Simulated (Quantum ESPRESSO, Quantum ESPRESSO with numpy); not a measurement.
## GaN: strain of the first free axis against imposed strain, fitted and tested on a withheld row

System: GaN, 1 Ga and 1 N in the cell. From the study “GaN under biaxial strain, [001] free”.

Method: DFT PBE, scalar-relativistic, plane waves, PseudoDojo norm-conserving pseudopotentials, table sr-pbe-0.4.1-standard (Quantum ESPRESSO 7.5). Settings shared by all rows: cutoff 84 Ry, 8×8×8 k-mesh. Under compression the gap changes by +30 meV for each per cent of compression (line through 5 points, worst residual 0 meV). Under tension the gap changes by -119 meV for each per cent of tension (line through 5 points, worst residual 1 meV). The strain splits the valence top: the next level lies 97 meV below it at -1 % and 89 meV below it at +1 %. Without spin–orbit coupling, spacings that are not well above its splitting, and the hole masses, are not those of the real crystal. Semilocal functionals usually give gaps that are too small, and light masses that are too light along with them. Spin–orbit coupling is left out, which can shift and split bands of the heavier elements.

In-plane strain imposed, axis [001] free.

Results; the value marked ? is withheld:

| imposed strain | strain of the first free axis |
| --- | --- |
| -0.02 | 0.02025 |
| -0.015 | 0.01532 |
| -0.01 | 0.01032 |
| -0.005 | 0.00521 |
| 0 | 0.00000 |
| 0.005 | ? |
| 0.01 | -0.01045 |
| 0.015 | -0.01575 |
| 0.02 | -0.02124 |

Choose a law, fit it, and give the withheld strain of the first free axis (imposed strain = 0.005).

**Law.** Within linear elasticity a free axis answers in proportion to the imposed strain x; a constant takes up the residual stress of the start and a quadratic term the anharmonic part. In symbols, η = c0 + c1 x + c2 x².

**Fit.** Least squares on 8 rows gives c0 = 5.2450e-5, c1 = -1.03695 and c2 = -1.31821.

| imposed strain | computed | fit | computed − fit |
| --- | --- | --- | --- |
| -0.02 | 0.02025 | 0.020264 | -0.000014 |
| -0.015 | 0.01532 | 0.015310 | 0.000010 |
| -0.01 | 0.01032 | 0.010290 | 0.000030 |
| -0.005 | 0.00521 | 0.005204 | 0.000006 |
| 0 | 0.00000 | 0.000052 | -0.000052 |
| 0.01 | -0.01045 | -0.010449 | -0.000001 |
| 0.015 | -0.01575 | -0.015798 | 0.000048 |
| 0.02 | -0.02124 | -0.021214 | -0.000026 |

The ratio is c1 = -1.04, which is −2C12/C11.

**Prediction.** At imposed strain = 0.005 the law predicts -0.005165. The computed value is -0.00521, 0.000045 below the prediction (0.9 % of it). The row lies between fitted rows, so this is an interpolation. The miss is 1.5 times the rms residual of the fit, 0.000030.

Wall times in the study that this comes from, which may hold more runs than are used here (Quantum ESPRESSO's pw.x, PBE, GaN, 2 atoms, cutoff 84 Ry), all on 4 MPI ranks of Arm Neoverse V2, shared host:

| run | k-mesh | dense mesh | runs | wall time |
| --- | --- | --- | --- | --- |
| SCF | 8×8×8 | – | 20 | 3.4 to 7.4 s each |
| cell relaxation | 8×8×8 | – | 1 | 15 s |
| states at fixed density | 16×16×16 | 16×16×16 | 1 | 9.4 s |
| bands at fixed density | – | – | 18 | 3.9 to 10 s each |
| states at fixed density | 12×12×12 | 12×12×12 | 8 | 10 to 11 s each |

Each time is that of one step. Some steps read the files of earlier runs, which need not all be listed here.

[Hosts, paths, dates, database ids (printed as entryN), source tags and the programs' standing remarks are cut or masked in the printed files.]
